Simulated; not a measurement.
# GaO (model structure): what the settings do to the optical spectrum

Aim: to see which settings the spectrum of GaO (model structure) depends on, and what each costs. The cell was made here by substitution or stacking, whether or not such a phase is known.

Main program and level: unnamed code; DFT, PBE, plane-wave PAW, default files, scalar-relativistic, independent-particle optical response without local fields.

## 1. Set-up

The cell holds 4 atoms: 2 Ga and 2 O. Cell: a = 3.031 Å, b = 5.249 Å, c = 31.662 Å, α = 90.0°, β = 90.0°, γ = 30.0°. All S replaced by O in a single layer of GaS. Vacuum lies along c. The height across the vacuum is the one that the program set for its solve, not the one typed.

## 2. Relaxation

Spectra hang on bond lengths, so the cell is first brought to its minimum.

This step: DFT, PBE, plane-wave PAW, default files, scalar-relativistic, relaxation.

The input, input.yaml:

```yaml
crystal:
  lattice:
    - [3.0306674, 0.0, 0.0]
    - [4.5460011, 2.62463496, 0.0]
    - [0.0, 0.0, 20.65]
  atoms:
    - { symbol: Ga, position: [0.0, 0.0, 0.55076341] }
    - { symbol: Ga, position: [0.0, 0.0, 0.44923659] }
    - { symbol: O, position: [0.0, 0.66666667, 0.59518139] }
    - { symbol: O, position: [0.0, 0.66666667, 0.40481861] }
  periodic: [true, true, false]
kpoints:
  mp_grid: { grid: [17, 17, 1] }
scf:
  occupations: { method: fermi_dirac, width: 0.05 }
hamiltonian:
  xc: pbe
  pseudopotentials: { kind: paw }
output:
  forces: true
  stress: true
relax:
  f_tol: 0.02
  max_steps: 50
  cell: {}
```

The run is started by

```console
$ dft run input.yaml --threads 4 --pin off --max-ram 8192MiB --backend cpu --events-out ev --progress --plain --runs-dir out
```

Numbers of over 12 decimals in the logs are rounded to 6 here.

The log of the run:

```text
[...]
cell:  # Å, volume = 263.3822 Å³
    - [3.099266, 2.324071577779095e-16, 0]
    - [4.648899, 2.684043, 0]
    - [0, 0, 31.661982814]
  atoms:
    - { symbol: Ga, position: [-2.1572815742970392e-18, 1.994190472435225e-17, 0.365652] }
    - { symbol: Ga, position: [2.1572815742970454e-18, 1.7065529291956193e-17, 0.286550] }
    - { symbol: O, position: [-2.220446049250313e-16, 0.666667, 0.388782] }
    - { symbol: O, position: [-2.220446049250313e-16, 0.666667, 0.263420] }
[key lines of the parts left out:]
SCF converged after 6 iterations
Free energy (F): -8701.692865 eV
Fermi energy:    -6.031894 eV
P = ½ c Tr σ = 0.0177 N/m
```

Run time: 30 s. Hardware: 4 threads of Arm Neoverse V2, shared host; peak memory 0.63 GiB.

With the open boundary the program solves in a cell lengthened to 31.7 Å along the normal; volumes below are of that cell.

Relaxation path:

```
step  energy less that of the first step (eV)  largest force component (eV/Å)  volume (Å³)
   1                                   0.0000                          6.6062       251.85
   2                                  -0.9673                          1.6739       266.95
   3                                  -1.0592                          0.6837       265.35
   4                                  -1.0834                          0.0838       262.83
   5                                  -1.0843                          0.0120       262.84
  6*                                  -1.0939                          0.0098       262.84
   7                                  -1.0936                          0.0051       263.38
  8*                                  -1.0940                          0.0052       263.38
```

Relaxation steps marked * repeat the geometry before them on a plane-wave basis chosen anew for their cell, so energy and pressure can jump there.

The run keeps the 12 symmetry operations that it works with, so distortions that break them were not tested.

```
cell as run  before  after  change
      a (Å)   3.031  3.099  +2.3 %
      b (Å)   5.249  5.368  +2.3 %
```

The atoms that moved most (Å, along periodic axes as changes of fractional coordinates times the final cell, across vacuum about the mean position):

```
atom     dx     dy      dz  length
 Ga2  0.000  0.000  -0.204   0.204
 Ga1  0.000  0.000   0.204   0.204
  O3  0.000  0.000   0.019   0.019
  O4  0.000  0.000  -0.019   0.019
```

Final coordinates:

```xyz
4
Lattice="3.0993 0.0000 0.0000 4.6489 2.6840 0.0000 0.0000 0.0000 31.6620" Properties=species:S:1:pos:R:3
Ga    0.0000    0.0000   11.5773
Ga    0.0000    0.0000    9.0727
O     3.0993    1.7894   12.3096
O     3.0993    1.7894    8.3404
```

The relaxation ends with a largest force component of 0.0052 eV/Å.

## 3. Spectrum

The spectrum is a sum over vertical transitions between filled and empty bands at the fixed density, so many empty bands are needed.

This step: DFT, PBE, plane-wave PAW, default files, scalar-relativistic, independent-particle optical response without local fields.

The input, input.yaml:

```yaml
crystal:
  lattice:
    - [3.0992659645, 0.0, 0.0]
    - [4.6488989467, 2.6840430583, 0.0]
    - [0.0, 0.0, 18.97]
  atoms:
    - { symbol: Ga, position: [0.0, 0.0, 0.5660127689] }
    - { symbol: Ga, position: [0.0, 0.0, 0.4339872311] }
    - { symbol: O, position: [0.0, 0.6666666667, 0.6046176694] }
    - { symbol: O, position: [0.0, 0.6666666667, 0.3953823306] }
kpoints:
  mp_grid: { grid: [17, 17, 1] }
scf:
  occupations: { method: fixed }
hamiltonian:
  xc: pbe
  pseudopotentials: { kind: paw }
output:
  optics:
    e_range: [0, 12]
    de: 0.05
    sigma: 0.05
    nscf_kmesh: { grid: [30, 30, 1] }
    bands: { spectra_wanted_up_to: 12 }
```

The log of the run:

```text
[...]
Crystal: 4 atoms, lattice volume = 157.803 Å³
Basis set: ecut = 420 eV, 3063 PW (Γ)
Bands: 23, of which v1, the nominal top of the filled ones, is band 19 counted from 1 (18 counted from 0)
[...]
k-points: 33 of 289 (time reversal used)
[...]
SCF 1 converged in 10 iterations: F = -8701.693023 eV  dr2 = 3.82e-12
[...]
SCF converged after 10 iterations
Free energy (F): -8701.693023 eV
[...]
Fermi energy:    -2.186699 eV
[...]
(head of the table of spectra)
# eps_inf(xx yy zz) = 2.656907 2.656907 2.605301
# eps_inf_bands = all
# eps_inf_summed_bands(xx yy zz) = 2.589035 2.589035 2.526399
# eps_inf_completed(xx yy zz) = 2.656907 2.656907 2.605301
# k_sum = mesh_cells
# eps2_relative_error = 0.0098
# eps_inf_relative_error = 0.0038
# f_sum_n_eff(xx yy zz) = 11.680774 11.680774 10.522763 of n_electrons = 38.000000
# f_sum_n_eff_momentum_only(xx yy zz) = 11.598874 11.598874 10.412620
# n_bands = 41
# n_bands_set_by = photon_energy
# valid_up_to_ev = 16.255951
# evaluated_top_ev = 39.700000
# all_electron_strengths = true
# band_completion = completed
# lanczos_steps = 10
# wanted_up_to_ev = 12.000000
# change_inside_cells = 0.0010 (estimated)
```

Run time: 38 s. Hardware: 4 threads; peak memory 1.4 GiB.

Numbers from this step:

| Property | Result |
| --- | --- |
| static polarisability along x | 2.501 Å |
| onset (0.5 % absorbance, or the direct gap if higher) | 3.107 eV |
| strongest absorbance peak | 3.762 eV |
| peak absorbance | 18.83 % |
| least direct gap on the mesh | 2.181 eV |
| bands summed | 41 |
| spectra valid up to | 16.26 eV |
| program's estimate of the k-sum error in Im epsilon | 0.98 % |
| electrons in the f-sum | 11.68 |

The absorbance of the free sheet, E ∥ x or y has structure finer than the step of the table below, so its rows give means over 0.25 eV, whole bins alone (the curve runs from 0 to 12 eV). Peaks (eV: height): 3.750: 18.7, 6.250: 12.9, 8.400: 14.2, 10.350: 12.0, 11.300: 14.6, 11.550: 15.3.

Table of absorbance of the free sheet, E ∥ x or y by photon energy; means over each step:

photon energy (eV), absorbance of the free sheet, E ∥ x or y (%) and a bar:
```
     2.75        0.0 
     3.00        0.1 
     3.25        5.8 ############
     3.50        8.9 ##################
     3.75       14.8 ##############################
     4.00        8.5 #################
     4.25        5.7 ############
     4.50        4.5 #########
     4.75        3.8 ########
     5.00        3.4 #######
     5.25        3.6 #######
     5.50        3.8 ########
     5.75        5.6 ###########
     6.00        9.5 ###################
     6.25       11.5 #######################
     6.50       10.5 #####################
     6.75       10.6 #####################
     7.00       10.6 ######################
     7.25       10.0 ####################
     7.50       10.2 #####################
     7.75       10.8 ######################
     8.00       12.3 #########################
     8.25       12.2 #########################
     8.50       12.1 #########################
     8.75        7.0 ##############
     9.00        7.2 ###############
     9.25        6.1 ############
     9.50        8.0 ################
     9.75       10.2 #####################
    10.00       11.4 #######################
    10.25       11.6 ########################
    10.50       10.3 #####################
    10.75        8.9 ##################
    11.00        8.2 #################
    11.25       11.7 ########################
    11.50       13.9 ############################
    11.75       12.0 ########################
```

## 4. Line width, 0.3 eV

Only the lines' width or shape changes, not the transitions.

input.yaml, as its differences from that of step 3:

```diff
@@ -21,3 +21,3 @@
     de: 0.05
-    sigma: 0.05
+    sigma: 0.3
     nscf_kmesh: { grid: [30, 30, 1] }
```

The log of the run:

```text
[...]
Crystal: 4 atoms, lattice volume = 157.803 Å³
Basis set: ecut = 420 eV, 3063 PW (Γ)
Bands: 23, of which v1, the nominal top of the filled ones, is band 19 counted from 1 (18 counted from 0)
[...]
k-points: 33 of 289 (time reversal used)
[...]
SCF 1 converged in 10 iterations: F = -8701.693023 eV  dr2 = 3.82e-12
[...]
SCF converged after 10 iterations
Free energy (F): -8701.693023 eV
[...]
Fermi energy:    -2.186699 eV
[...]
(head of the table of spectra)
# eps_inf(xx yy zz) = 2.659657 2.659657 2.609025
# eps_inf_bands = all
# eps_inf_summed_bands(xx yy zz) = 2.595862 2.595862 2.536198
# eps_inf_completed(xx yy zz) = 2.659657 2.659657 2.609025
# k_sum = mesh_cells
# eps2_relative_error = 0.0025
# eps_inf_relative_error = 0.0039
# f_sum_n_eff(xx yy zz) = 11.938098 11.938098 10.901493 of n_electrons = 38.000000
# f_sum_n_eff_momentum_only(xx yy zz) = 11.782704 11.782704 10.737229
# n_bands = 43
# n_bands_set_by = photon_energy
# valid_up_to_ev = 16.170511
# evaluated_top_ev = 41.900000
# all_electron_strengths = true
# band_completion = completed
# lanczos_steps = 9
# wanted_up_to_ev = 12.000000
# change_inside_cells = 0.0003 (estimated)
```

It took 36 s on 4 threads; peak memory 1.3 GiB; 2.3 min of CPU time.

Read-outs, printed or worked out from the files:

| Item | Value |
| --- | --- |
| static polarisability along x | 2.505 Å |
| onset (0.5 % absorbance, or the direct gap if higher) | 2.859 eV |
| strongest absorbance peak | 11.52 eV |
| peak absorbance | 12.88 % |
| bands summed | 43 |
| spectra valid up to | 16.17 eV |
| program's estimate of the k-sum error in Im epsilon | 0.25 % |
| electrons in the f-sum | 11.94 |

The absorbance of the free sheet has structure finer than the step of the table below, so its rows give means over 0.25 eV, whole bins alone (the curve runs from 0 to 12 eV). Peaks (eV: height): base run 3.750: 18.7, 6.250: 12.9, 8.400: 14.2, 10.350: 12.0, 11.300: 14.6, 11.550: 15.3; line width, 0.3 eV 3.750: 11.8, 8.200: 12.1, 10.150: 11.2, 11.500: 12.9.

The runs together. The absorbance of the free sheet by photon energy; means over each step:

```
photon energy (eV)  base run (%)  line width, 0.3 eV (%)
              2.25             0                  1.3e-4
              2.50             0                 0.00950
              2.75             0                   0.217
              3.00         0.146                    1.66
              3.25          5.85                    5.19
              3.50          8.89                    9.31
              3.75          14.8                    11.5
              4.00          8.46                    9.63
              4.25          5.75                    6.51
              4.50          4.50                    4.79
              4.75          3.81                    3.96
              5.00          3.40                    3.60
              5.25          3.59                    3.66
              5.50          3.75                    4.32
              5.75          5.63                    6.20
              6.00          9.51                    8.87
              6.25          11.5                    10.6
              6.50          10.5                    10.8
              6.75          10.6                    10.6
              7.00          10.6                    10.5
              7.25          10.0                    10.3
              7.50          10.2                    10.4
              7.75          10.8                    11.0
              8.00          12.3                    11.8
              8.25          12.2                    12.1
              8.50          12.1                    10.9
              8.75          7.01                    8.50
              9.00          7.21                    7.09
              9.25          6.11                    6.93
              9.50          7.95                    8.09
              9.75          10.2                    9.89
             10.00          11.4                    11.0
             10.25          11.6                    11.1
             10.50          10.3                    10.3
             10.75          8.85                    9.23
             11.00          8.18                    9.34
             11.25          11.7                    11.3
             11.50          13.9                    12.7
             11.75          12.0                    11.9
```

The static polarisability hardly moves (2.501 to 2.505 Å), the least direct gap stays at 2.18 eV and the onset goes from 3.11 to 2.86 eV, at about the same cost.

## 5. Results

```
static polarisability along x                         : 2.50 Å
onset (0.5 % absorbance, or the direct gap if higher) : 3.11 eV
strongest absorbance peak                             : 3.76 eV
peak absorbance                                       : 18.8 %
```

In words: The static polarisability changes by under 1 % in “line width, 0.3 eV”. The absorbance passes 0.5 % only at 3.11 eV, 0.93 eV above the least direct gap: the lowest transitions are weak or forbidden for this polarisation, or few states take part. Excitons and phonon-assisted transitions are missing, and so are local fields; PBE gaps are as a rule too small, which pulls the onset down and the polarisability up. In the base run ε includes the program's bounded estimate of what the bands above those summed add. In the base run the cell is 19.0 Å high, and the in-plane polarisability is (ε − 1) times that height over 4π; a run in another cell uses its own height. Besides steps told in other documents, this task had 1 step that the program refused or didn't finish; those not told in a step above aren't shown.

[Logs are printed without paths, hosts, clocks, repeated set-up lines and the standing remarks that a program may print on its own settings, such as how far it seeks lower states.]

[Hosts, paths, dates, database ids (printed as entryN), source tags and the programs' standing remarks are cut or masked in the printed files.]
